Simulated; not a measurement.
Consider GaFe3N, space group Pm-3m.

It takes space group Pm-3m (No. 221, cubic). The conventional cell has a = 3.729 Å, b = 3.729 Å, c = 3.729 Å, α = 90.00°, β = 90.00°, γ = 90.00°. Nearest to Ga lie 12 Fe at 2.64 Å. Nearest to Fe lie 2 N at 1.86 Å. Fe has 2 N at 1.86 Å nearest. Nearest to N lie 6 Fe at 1.86 Å. Farther neighbours and most contacts between anions are not listed.

```yaml
crystal:
  lattice:
    - [3.72874, 0.00000, 0.00000]
    - [0.00000, 3.72874, 0.00000]
    - [0.00000, 0.00000, 7.45748]
  atoms:
    - { symbol: Ga, position: [0.50000, 0.50000, 0.25000] }
    - { symbol: Ga, position: [0.50000, 0.50000, 0.75000] }
    - { symbol: Fe, position: [0.50000, 0.00000, 0.00000] }
    - { symbol: Fe, position: [0.50000, 0.00000, 0.50000] }
    - { symbol: Fe, position: [0.00000, 0.50000, 0.00000] }
    - { symbol: Fe, position: [0.00000, 0.50000, 0.50000] }
    - { symbol: Fe, position: [0.00000, 0.00000, 0.25000] }
    - { symbol: Fe, position: [0.00000, 0.00000, 0.75000] }
    - { symbol: N, position: [0.00000, 0.00000, 0.00000] }
    - { symbol: N, position: [0.00000, 0.00000, 0.50000] }
```

Computed with an electronic-structure code: PBEsol; plane-wave spin-polarised DFT, collinear, default PAW files, self-consistent single point. Settings: cutoff 420 eV, 10×10×5 k-mesh, Fermi-Dirac occupations, smearing width 0.15 eV, search for lower states off, initial order antiferro q=(0,0,1/2) +-+-+-, supercell matrix ([1, 0, 0], [0, 1, 0], [0, 0, 2]), start orbitals atoms, PAW set soft 2, starting moments 0 0 2.8 -2.8 2.8 -2.8 2.8 -2.8 0 0 μB. Functional: PBEsol. The cell is a computed entry of a database, at its computed volume; whether it is the phase that this substance takes at low temperature was not checked, so the results belong to this structure alone. The program's own search for lower states was off in the run that this rests on.

Give the site moment at this level of theory.

Opposed moments of equal size cancel, so the cell has no net moment. Symmetry leaves 4 kinds of site among the 10 atoms, and equivalent atoms carry values of equal size. Of the site moment by atom, the largest in size is 0.961 μB, on Fe3.

Site moment by atom:

```tsv
atom	site moment (μB)
Ga1	-0.014
Ga2	0.014
Fe3	0.961
Fe4	-0.961
Fe5	0.961
Fe6	-0.961
Fe7	0.911
Fe8	-0.911
N9	-0.017
N10	0.017
```

Run time: 43 s on 4 threads of Arm Neoverse V2, shared host (SCF, PBEsol, spin-polarised, GaFe3N, 10 atoms, k-mesh 10×10×5, cutoff 420 eV).

[Logs and program files are shortened in this print: banners, set-up blocks, solver, clock and traceback lines can be left out without a mark of their own.]

[Logs are printed without paths, hosts, clocks, repeated set-up lines and the standing remarks that a program may print on its own settings, such as how far it seeks lower states.]

[Hosts, paths, dates, database ids (printed as entryN), source tags and the programs' standing remarks are cut or masked in the printed files.]

[Where a cell is said to come from a database of computed structures, the database is the Materials Project.]
